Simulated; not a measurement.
**SiC (P6_3mc): Ta_Si, q = +1**

Aim: the structure, spin and electronic states of Ta_Si in SiC (P6_3mc) with charge +1. The model is a cell of 108 host atoms with 1 Si taken out and 1 Ta put in.

Main program and level: unnamed code; plane-wave PAW DFT, r2SCAN; relaxation and single points of a defect supercell at fixed charge in a uniform background.

### 1. Set-up

The cell holds 108 atoms: 53 Si, 54 C and 1 Ta. Its edges and angles: a = 9.236 Å, b = 9.236 Å, c = 15.108 Å, α = 90.0°, β = 90.0°, γ = 120.0°. It derives from SiC (space group P6_3mc). Nearest the centre at fractional (0.667, 0.667, 0.500): Ta101 at 0.00 Å, C71 at 1.89 Å, C107 at 1.89 Å, C59 at 1.89 Å, C104 at 1.89 Å, Si77 at 3.08 Å, Si53 at 3.08 Å, Si5 at 3.08 Å. The cell carries charge +1.

Known beforehand: the electronic dielectric constant, (7.09, 7.09, 7.35), and the static one, (10.43, 10.43, 10.95), computed on the host (DFPT, PBEsol, on the r2SCAN cell), and a cell off the functional's own equilibrium shifts the ionic part.

The cell's shortest repeat is 9.2 Å.

### 2. Geometry, r2SCAN

Each atom starts 0.05 Å or so off its site in a random direction: a symmetric start keeps its symmetry, and would miss off-centre moves and Jahn–Teller distortions. Forces are taken at one point at (¼, ¼, ¼). The cell holds 1 electron fewer than the neutral one, with a uniform background that keeps it neutral on the whole.

The input, qp1.relax/input.yaml:

```yaml
crystal:
  lattice:
    - [9.23599493, 0.0, 0.0]
    - [-4.61799746, 7.99860624, 0.0]
    - [0.0, 0.0, 15.1078644]
  atoms:
    - { symbol: Si, position: [0.11111111, 0.22222222, 0.8329854] }
    - { symbol: Si, position: [0.22222222, 0.11111111, 0.3329854] }
[... 2 atom lines left out ...]
    - { symbol: Si, position: [0.0, 0.0, 0.49972248] }
[... 2 atom lines left out ...]
    - { symbol: C, position: [0.0, 0.0, 0.37436694] }
[... 2 atom lines left out ...]
    - { symbol: C, position: [0.22222222, 0.11111111, 0.54152848] }
[... 2 atom lines left out ...]
    - { symbol: Si, position: [0.22222222, 0.44444444, 0.3329854] }
    - { symbol: Si, position: [0.22222222, 0.44444444, 0.66650102] }
[... 7 atom lines left out ...]
    - { symbol: C, position: [0.22222222, 0.44444444, 0.54152848] }
[... 5 atom lines left out ...]
    - { symbol: Si, position: [0.0, 0.66666667, 0.49972248] }
[... 2 atom lines left out ...]
    - { symbol: C, position: [0.0, 0.66666667, 0.37436694] }
    - { symbol: C, position: [0.11111111, 0.88888889, 0.70799668] }
[... 1 atom line left out ...]
    - { symbol: C, position: [0.22222222, 0.77777778, 0.54152848] }
[... 5 atom lines left out ...]
    - { symbol: Si, position: [0.33333333, 0.0, 0.49972248] }
[... 3 atom lines left out ...]
    - { symbol: C, position: [0.44444444, 0.22222222, 0.70799668] }
[... 1 atom line left out ...]
    - { symbol: C, position: [0.55555556, 0.11111111, 0.54152848] }
[... 2 atom lines left out ...]
    - { symbol: Si, position: [0.55555556, 0.44444444, 0.3329854] }
    - { symbol: Si, position: [0.55555556, 0.44444444, 0.66650102] }
[... 1 atom line left out ...]
    - { symbol: Si, position: [0.33333333, 0.33333333, 0.49972248] }
[... 2 atom lines left out ...]
    - { symbol: C, position: [0.33333333, 0.33333333, 0.37436694] }
    - { symbol: C, position: [0.44444444, 0.55555556, 0.70799668] }
    - { symbol: C, position: [0.55555556, 0.44444444, 0.20799668] }
    - { symbol: C, position: [0.55555556, 0.44444444, 0.54152848] }
[... 2 atom lines left out ...]
    - { symbol: Si, position: [0.55555556, 0.77777778, 0.3329854] }
    - { symbol: Si, position: [0.55555556, 0.77777778, 0.66650102] }
[... 1 atom line left out ...]
    - { symbol: Si, position: [0.33333333, 0.66666667, 0.49972248] }
[... 2 atom lines left out ...]
    - { symbol: C, position: [0.33333333, 0.66666667, 0.37436694] }
    - { symbol: C, position: [0.44444444, 0.88888889, 0.70799668] }
    - { symbol: C, position: [0.55555556, 0.77777778, 0.20799668] }
    - { symbol: C, position: [0.55555556, 0.77777778, 0.54152848] }
[... 2 atom lines left out ...]
    - { symbol: Si, position: [0.88888889, 0.11111111, 0.3329854] }
    - { symbol: Si, position: [0.88888889, 0.11111111, 0.66650102] }
[... 1 atom line left out ...]
    - { symbol: Si, position: [0.66666667, 0.0, 0.49972248] }
[... 2 atom lines left out ...]
    - { symbol: C, position: [0.66666667, 0.0, 0.37436694] }
[... 2 atom lines left out ...]
    - { symbol: C, position: [0.88888889, 0.11111111, 0.54152848] }
[... 2 atom lines left out ...]
    - { symbol: Si, position: [0.88888889, 0.44444444, 0.3329854] }
    - { symbol: Si, position: [0.88888889, 0.44444444, 0.66650102] }
[... 1 atom line left out ...]
    - { symbol: Si, position: [0.66666667, 0.33333333, 0.49972248] }
[... 2 atom lines left out ...]
    - { symbol: C, position: [0.66666667, 0.33333333, 0.37436694] }
    - { symbol: C, position: [0.77777778, 0.55555556, 0.70799668] }
[... 1 atom line left out ...]
    - { symbol: C, position: [0.88888889, 0.44444444, 0.54152848] }
[... 2 atom lines left out ...]
    - { symbol: Si, position: [0.88888889, 0.77777778, 0.3329854] }
    - { symbol: Si, position: [0.88888889, 0.77777778, 0.66650102] }
[... 1 atom line left out ...]
    - { symbol: Ta, position: [0.66666667, 0.66666667, 0.49972248] }
[... 2 atom lines left out ...]
    - { symbol: C, position: [0.66666667, 0.66666667, 0.37436694] }
    - { symbol: C, position: [0.77777778, 0.88888889, 0.70799668] }
    - { symbol: C, position: [0.88888889, 0.77777778, 0.20799668] }
    - { symbol: C, position: [0.88888889, 0.77777778, 0.54152848] }
    - { symbol: C, position: [0.77777778, 0.88888889, 0.04152848] }
  host:
    repeats: [3, 3, 1]
    atoms:
      - { symbol: Si, position: [0.33333333, 0.66666667, 0.8329854] }
      - { symbol: Si, position: [0.66666667, 0.33333333, 0.3329854] }
      # ... 10 more atoms of the perfect host
total_charge: 1
basis:
  ecutwfc: 500
  xc_grid: 2
hamiltonian:
  xc: r2scan
  pseudopotentials: { kind: paw, paw: { folder: soft_1 } }
kpoints:
  mp_grid: { grid: [1, 1, 1], shift: [0.25, 0.25, 0.25] }
scf:
  occupations: { method: fixed }
  max_iter: 80
output:
  forces: true
  charged_corrections:
    epsilon: [7.09, 7.09, 7.35]
    static_epsilon: [10.43, 10.43, 10.95]
    defect_position: [0.666667, 0.666667, 0.499722]
relax:
  f_tol: 0.02
  max_steps: 80
  random_displacement: { amplitude: 0.05, seed: 2107 }
checkpoint:
  write: "../qp1.relax.run"
  compress: false
  write_wavefunctions: true
  write_every: 100000
```

Launch:

```bash
$ dft run input.yaml --threads 4 --pin off --max-ram 15073MiB --backend cpu --events-out ev --progress --plain --runs-dir out
```

Numbers of over 12 decimals in the logs are rounded to 6 here.

Log:

```text
[... repeated set-up lines and file paths are left out, and long positions are rounded to six places ...]
Engine: dft, aarch64-unknown-linux-gnu
Pseudopotentials: kind: paw
Pseudopotential: Si, paw, valence charge 4, recommended cutoff 500 eV (meta_gga), soft_1/Si.paw
Pseudopotential: C, paw, valence charge 4, recommended cutoff 500 eV (meta_gga), soft_1/C.paw
Pseudopotential: Ta, paw, valence charge 13, recommended cutoff 500 eV (meta_gga), soft_1/Ta.paw
Functional definition: r2SCAN
  parameter k0 = 0.174
  parameter k1 = 0.065
  parameter a1 = 4.9479
  exchange = r2scan_x(k0 = k0, k1 = k1, a1 = a1)
  correlation = r2scan_c
Crystal: 108 atoms, lattice volume = 1116.095 Å³
Basis set: ecut = 500 eV, 28399 PW (Γ), exchange–correlation on 144×144×240 points (8 copies of the dense FFT grid, shifted against one another)
Bands: 328, of which v1, the nominal top of the filled ones, is band 220 counted from 1 (219 counted from 0)
Symmetry: 1 space group operations
k-points: 1
Non-local potential: Si, projectors of the file, l = 0: 2, l = 1: 2, l = 2: 1
Non-local potential: C, projectors of the file, l = 0: 2, l = 1: 2, l = 2: 1
Non-local potential: Ta, projectors of the file, l = 0: 3, l = 1: 2, l = 2: 2, l = 3: 1
PAW form: soft (Blöchl's): semilocal exchange-correlation on the pseudo side does not see the compensation charge
PAW frozen core: Si, regenerated for the run's functional (the file was generated under x = pbe(κ = 0.804, μ = 0.219515), c = pbe(β = 0.066725))
PAW frozen core: C, regenerated for the run's functional (the file was generated under x = pbe(κ = 0.804, μ = 0.219515), c = pbe(β = 0.066725))
PAW frozen core: Ta, regenerated for the run's functional (the file was generated under x = pbe(κ = 0.804, μ = 0.219515), c = pbe(β = 0.066725))
PAW one-centre angular grid: Si, 302 points (default); XC on 160 Gauss nodes
PAW one-centre angular grid: C, 302 points (default); XC on 219 of its mesh's 2255 points in the sphere
PAW one-centre angular grid: Ta, 590 points (default); XC on 160 Gauss nodes
Initial density: superposition of atomic densities (chi_scale 0.1, normalization cell, long waves kept (reshape's long-wave potential 0.39 eV rms))
Initial wavefunctions: pseudopotential atomic-orbital guess
Functional: x = r2scan, c = r2scan; τ floored in thin density (d = 2e-4 eV/Å³)
SCF iter   1: F=—  HF=-57507.651074 eV  |F-HF|=—  |Δ(HF+E_count)|=         —  Δρ=1.34e-1  dr2=2.52e2  dr2_τ=2.81e1  ethr=3.10e-3  ⟨swp⟩=4.0  Hψ=1114  notcnv=0  defer=106
preconditioner: auto → Resta (q_TF=auto, 2.336 Å⁻¹)  ε∞=3.9  [insulator: Δε(μ)=2.354 eV  Ē_g=13.503 eV  n_scr=244 (ndim 8)  ℏωp=23.1 eV  f_vac=0.000  ε∞_Penn≈3.9]
SCF iter   2: F=—  HF=-57444.089292 eV  |F-HF|=—  |Δ(HF+E_count)|=    6.36e1  Δρ=4.98e-2  dr2=2.71e1  dr2_τ=2.79e0  ethr=3.10e-3  ⟨swp⟩=3.0  Hψ=679  notcnv=0  defer=104
SCF iter   3: F=—  HF=-57445.230241 eV  |F-HF|=—  |Δ(HF+E_count)|=    1.14e0  Δρ=1.87e-2  dr2=2.64e0  dr2_τ=1.03e-1  ethr=3.10e-3  ⟨swp⟩=3.0  Hψ=774  notcnv=0  defer=106
SCF iter   4: F=—  HF=-57445.751275 eV  |F-HF|=—  |Δ(HF+E_count)|=   5.21e-1  Δρ=3.06e-3  dr2=2.08e-1  dr2_τ=3.52e-2  ethr=6.01e-4  ⟨swp⟩=4.0  Hψ=448  notcnv=0  defer=106
SCF iter   5: F=—  HF=-57445.720300 eV  |F-HF|=—  |Δ(HF+E_count)|=   3.10e-2  Δρ=9.26e-4  dr2=6.51e-3  dr2_τ=1.11e-3  ethr=4.73e-5  ⟨swp⟩=4.0  Hψ=452  notcnv=0  defer=106
SCF iter   6: F=—  HF=-57445.721805 eV  |F-HF|=—  |Δ(HF+E_count)|=   1.50e-3  Δρ=2.52e-4  dr2=8.65e-4  dr2_τ=1.25e-4  ethr=1.48e-6  ⟨swp⟩=2.0  Hψ=549  notcnv=0  defer=106
SCF iter   7: F=—  HF=-57445.721828 eV  |F-HF|=—  |Δ(HF+E_count)|=   2.36e-5  Δρ=7.48e-5  dr2=6.67e-5  dr2_τ=6.85e-6  ethr=1.97e-7  ⟨swp⟩=2.0  Hψ=446  notcnv=0  defer=106
SCF iter   8: F=-57445.721827 eV  HF=-57445.721826 eV  |F-HF|=6.26e-7  |Δ(HF+E_count)|=   1.96e-6  Δρ=1.46e-5  dr2=1.74e-6  dr2_τ=1.15e-7  ethr=2.27e-9  ⟨swp⟩=5.0  Hψ=1001  notcnv=0
SCF 1 converged in 8 iterations: F = -57445.721827 eV  dr2 = 1.74e-6
  greatest PAW one-centre occupation: 1.000 electrons in one spin orbital (limit 2), on the Ta atom at site 100 (counted from 0), in its partial waves of l = 0
relax step   1: F+E_penalty+E_count = -57445.72182679 eV  Δ(F+E_penalty+E_count) = +0.000e0 eV  max|allowed force component| = 5.404e0 eV/Å  Δτ_max = 0.0000 Å  (8 SCF iters, dr2 threshold 1.00e-5 eV, accepted)
[... the SCF cycles and remarks between the steps are left out from here to the last step ...]
relax step   2: F+E_penalty+E_count = -57449.57043462 eV  Δ(F+E_penalty+E_count) = -3.849e0 eV  max|allowed force component| = 1.142e0 eV/Å  Δτ_max = 0.1406 Å  (6 SCF iters, dr2 threshold 1.00e-4 eV, accepted)
relax step   3: F+E_penalty+E_count = -57450.46918216 eV  Δ(F+E_penalty+E_count) = -8.987e-1 eV  max|allowed force component| = 3.714e-1 eV/Å  Δτ_max = 0.0464 Å  (5 SCF iters, dr2 threshold 8.15e-5 eV, accepted)
relax step   4: F+E_penalty+E_count = -57450.43069892 eV  Δ(F+E_penalty+E_count) = +3.848e-2 eV  max|allowed force component| = 5.898e-1 eV/Å  Δτ_max = 0.0559 Å  (6 SCF iters, dr2 threshold 8.62e-6 eV, rejected (line search))
SCF iter   1: F=—  HF=-57450.447863 eV  |F-HF|=—  |Δ(HF+E_count)|=         —  Δρ=2.17e-3  dr2=4.63e-2  dr2_τ=1.67e-1  ethr=1.08e-4  ⟨swp⟩=6.0  Hψ=630  notcnv=0  defer=106
SCF iter   2: F=—  HF=-57450.483220 eV  |F-HF|=—  |Δ(HF+E_count)|=   3.54e-2  Δρ=1.13e-3  dr2=1.01e-2  dr2_τ=4.05e-4  ethr=1.05e-5  ⟨swp⟩=3.0  Hψ=560  notcnv=0  defer=106
SCF iter   3: F=—  HF=-57450.482147 eV  |F-HF|=—  |Δ(HF+E_count)|=   1.07e-3  Δρ=2.11e-4  dr2=3.18e-4  dr2_τ=6.45e-5  ethr=2.31e-6  ⟨swp⟩=2.0  Hψ=444  notcnv=0  defer=106
SCF iter   4: F=—  HF=-57450.482257 eV  |F-HF|=—  |Δ(HF+E_count)|=   1.10e-4  Δρ=5.56e-5  dr2=2.87e-5  dr2_τ=3.80e-6  ethr=7.23e-8  ⟨swp⟩=2.0  Hψ=444  notcnv=0  defer=106
SCF iter   5: F=—  HF=-57450.481833 eV  |F-HF|=—  |Δ(HF+E_count)|=   4.24e-4  Δρ=1.88e-5  dr2=6.24e-6  dr2_τ=1.10e-6  ethr=6.51e-9  ⟨swp⟩=2.0  Hψ=444  notcnv=0  defer=104
SCF iter   6: F=—  HF=-57450.481833 eV  |F-HF|=—  |Δ(HF+E_count)|=   1.21e-7  Δρ=5.28e-6  dr2=3.49e-7  dr2_τ=5.76e-8  ethr=1.42e-9  ⟨swp⟩=2.0  Hψ=443  notcnv=0  defer=104
SCF iter   7: F=-57450.481833 eV  HF=-57450.481833 eV  |F-HF|=1.65e-9  |Δ(HF+E_count)|=   7.77e-8  Δρ=1.61e-6  dr2=2.58e-8  dr2_τ=3.46e-9  ethr=2.27e-11  ⟨swp⟩=4.0  Hψ=948  notcnv=0
SCF 5 converged in 7 iterations: F = -57450.481833 eV  dr2 = 2.58e-8
relax step   5: F+E_penalty+E_count = -57450.48183285 eV  Δ(F+E_penalty+E_count) = -1.265e-2 eV  max|allowed force component| = 1.105e-2 eV/Å  Δτ_max = 0.0173 Å  (7 SCF iters, accepted)
NSCF: frozen V_eff on 1 k-points
the band table was solved once a step of the walk had ended and its energy, with any forces and stress, was formed, with the checks that follow a solve (1753 applications of the Hamiltonian). They found nothing against the state; [...]
iter 1 solved again at ethr=5.88e-12 eV; its pass at ethr=3.10e-3 eV (dr2=2.59e-8 eV) is discarded
SCF iter   1: F=—  HF=-57450.481833 eV  |F-HF|=—  |Δ(HF+E_count)|=         —  Δρ=1.61e-6  dr2=2.58e-8  dr2_τ=3.46e-9  ethr=5.88e-12  ⟨swp⟩=1.0  Hψ=913  notcnv=0
SCF iter   2: F=-57450.481833 eV  HF=-57450.481833 eV  |F-HF|=4.57e-9  |Δ(HF+E_count)|=   5.95e-9  Δρ=8.61e-7  dr2=5.36e-9  dr2_τ=3.54e-10  ethr=5.87e-12  ⟨swp⟩=3.0  Hψ=758  notcnv=0
SCF 6 converged in 2 iterations: F = -57450.481833 eV  dr2 = 5.36e-9
NSCF: frozen V_eff on 1 k-points
the band table was solved once a step of the walk had ended and its energy, with any forces and stress, was formed, with the checks that follow a solve (1065 applications of the Hamiltonian). They found nothing against the state; [...]
SCF converged after 2 iterations
Free energy (F): -57450.481833 eV
Harris-Foulkes:  -57450.481833 eV  (|F-HF|=4.57e-9)
Internal energy: -57450.481833 eV  (E = F + TS)
E sigma→0 (E₀):  -57450.481833 eV
Fermi energy:    9.290616 eV
--- Per-component energies (eV) ---
  E_band       = 1182.419686
  E_kinetic    = 7557.389207
  E_local      = -6298.449274  (includes V_loc(G=0)·N_el)
  E_nonlocal   = 2347.538316
  E_hartree    = 2218.973929
  E_xc         = -5723.580720
  E_vxc        = -6560.236428  (∫ρ·V_xc dr)
  E_paw        = -41289.138849  (= ΣΔE_a)
  E_vpaw       = -607.751486  (= ΣTr[D̂ρ^β])
  E_aug_tail   = 0.000860  (compensation charges beyond the density's cutoff)
  E_vtau       = 305.980608  (kinetic-family band-sum trace: ∫τ·v_τ [+ j·A + Jᵃ·Aᵃ] dr)
  E_ewald      = -16257.070020
  E_core_change = -6.145282  (= ΣΔE_core)
  E_smearing   = -0.000000  (= −TS)
  E_closure    = 0.000000  (closes the sum)
  E_deformation_potential = 18.294778  (in the stress; not in F)
  Σ components = -57450.481833   (vs F -57450.481833, Δ=0.00e0)
--- Forces (eV/Å), atoms counted from 1 ---
  atom   1  Si     0.00031633     0.00053546    -0.00096548
  atom   2  Si     0.00290511    -0.00061494     0.00043735
  [... 2 atoms left out ...]
  atom   5  Si    -0.00487629     0.00937074    -0.00487751
  [... 47 atoms left out ...]
  atom  53  Si    -0.00946688     0.00081852    -0.00507273
  [... 5 atoms left out ...]
  atom  59  C      0.00808415     0.00675347     0.00163269
  [... 5 atoms left out ...]
  atom  65  Si     0.00224546     0.00312085     0.00156370
  [... 5 atoms left out ...]
  atom  71  C     -0.00335179     0.00016236     0.00337976
  [... 5 atoms left out ...]
  atom  77  Si    -0.00157598    -0.00223825     0.00151332
  [... 11 atoms left out ...]
  atom  89  Si    -0.00195199    -0.00121244     0.00249442
  [... 11 atoms left out ...]
  atom 101  Ta    -0.00527008     0.00116160    -0.00728478
  [... 2 atoms left out ...]
  atom 104  C     -0.00073319     0.00010464     0.00629129
  [... 2 atoms left out ...]
  atom 107  C     -0.00098244    -0.01105385     0.00163134
  [... 1 atom left out ...]
  max |Σ_I F_I| component: 5.13e-2 eV/Å
--- Charged-cell corrections in eV (Makov–Payne, q = +1.000 e, ε = [10.430, 10.430, 10.950]) ---
  F (periodic)     = -57450.481833  (uncorrected; the corrections below are reported, never added to it)
  E_corr1          = +0.166523  (monopole, q²α_M/2ε̄L, of the cell on which ε is isotropic)
  F Makov-Payne    = -57450.315310  (F + E_corr1; no measured alignment; for a localised charge, not one spread in a band: unchecked)
  no potential alignment in this run, which stands beside a crystal: run the host's input off dft write-host-input, and read the two finished runs by dft place-levels (neither reads a slab, a wire or a sheet, whose cell leaves a vacuum)
--- Band table (eV) ---
  k-point 0: bands = ["-59.6993", "-25.7857", "-25.7381", "-25.7177", [... 320 left out ...] "18.2616", "18.2932", "18.3281", "18.3597"]
--- Relaxed structure (5 steps of the walk, 4 accepted, 0 SCFs on fresh bases) ---
  F+E_penalty+E_count = -57450.48183285 eV   max|allowed force component| = 1.105e-2 eV/Å
  atoms:
    - { symbol: Si, position: [0.112212, 0.222115, 0.833212] }
    - { symbol: Si, position: [0.222812, 0.111517, 0.331978] }
    [... 2 atoms left out ...]
    - { symbol: Si, position: [0.004012, 0.004094, 0.499412] }
    [... 47 atoms left out ...]
    - { symbol: Si, position: [0.330218, 0.330286, 0.499422] }
    [... 5 atoms left out ...]
    - { symbol: C, position: [0.551144, 0.432186, 0.544744] }
    [... 5 atoms left out ...]
    - { symbol: Si, position: [0.329173, 0.666780, 0.499101] }
    [... 5 atoms left out ...]
    - { symbol: C, position: [0.548321, 0.786087, 0.544795] }
    [... 5 atoms left out ...]
    - { symbol: Si, position: [0.667591, 0.005182, 0.499104] }
    [... 11 atoms left out ...]
    - { symbol: Si, position: [0.668085, 0.331180, 0.499312] }
    [... 11 atoms left out ...]
    - { symbol: Ta, position: [0.665666, 0.668458, 0.498159] }
    [... 2 atoms left out ...]
    - { symbol: C, position: [0.666754, 0.667820, 0.365532] }
    [... 2 atoms left out ...]
    - { symbol: C, position: [0.902076, 0.783187, 0.544686] }
    [... 1 atom left out ...]
```

The job ended after 3.3 min (4 threads of Arm Neoverse V1, shared host; peak memory 3.1 GiB).

Relaxation path:

```csv
step,energy less that of the first step (eV),largest force component (eV/Å)
1,0.0000,5.4040
2,-3.8486,1.1419
3,-4.7474,0.3714
4,-4.7089,0.5898
5,-4.7600,0.0111
```

Relaxation step 4 was tried and not accepted.

The atoms that moved most (Å, from the sites as typed, ahead of the random displacement, the mean shift of all atoms taken out):

```csv
atom,dx,dy,dz,length
C71,-0.111,0.064,0.051,0.138
C104,-0.010,0.007,-0.132,0.132
C59,0.010,-0.100,0.050,0.113
C107,0.091,0.041,0.049,0.112
Si62,-0.039,0.023,-0.047,0.065
Si63,-0.017,0.010,0.052,0.056
Si50,-0.005,-0.034,-0.044,0.056
Si98,0.027,0.021,-0.044,0.056
```

The largest force component ends at 0.0111 eV/Å, within the tolerance of 0.02 eV/Å. The energy fell by 4.76 eV, counted from the randomly displaced start.

Neighbours of Ta101 at the end:

```csv
atom,distance (Å)
C104,2.004
C71,2.007
C59,2.017
C107,2.018
Si65,3.100
Si77,3.101
Si53,3.111
Si5,3.113
Si62,3.115
Si89,3.126
Si29,3.127
Si50,3.128
Si98,3.128
Si63,3.141
Si51,3.157
Si99,3.157
```

[end of part 1 of 2]

[Logs are printed without paths, hosts, clocks, repeated set-up lines and the standing remarks that a program may print on its own settings, such as how far it seeks lower states.]

[Hosts, paths, dates, database ids (printed as entryN), source tags and the programs' standing remarks are cut or masked in the printed files.]

[A defect's name tells the site on which it was built; relaxed atoms can leave that site.]

[For some hosts the program warned that the k-mesh of the response run may be too coarse for force constants and the static dielectric constant; such warnings are not shown here.]
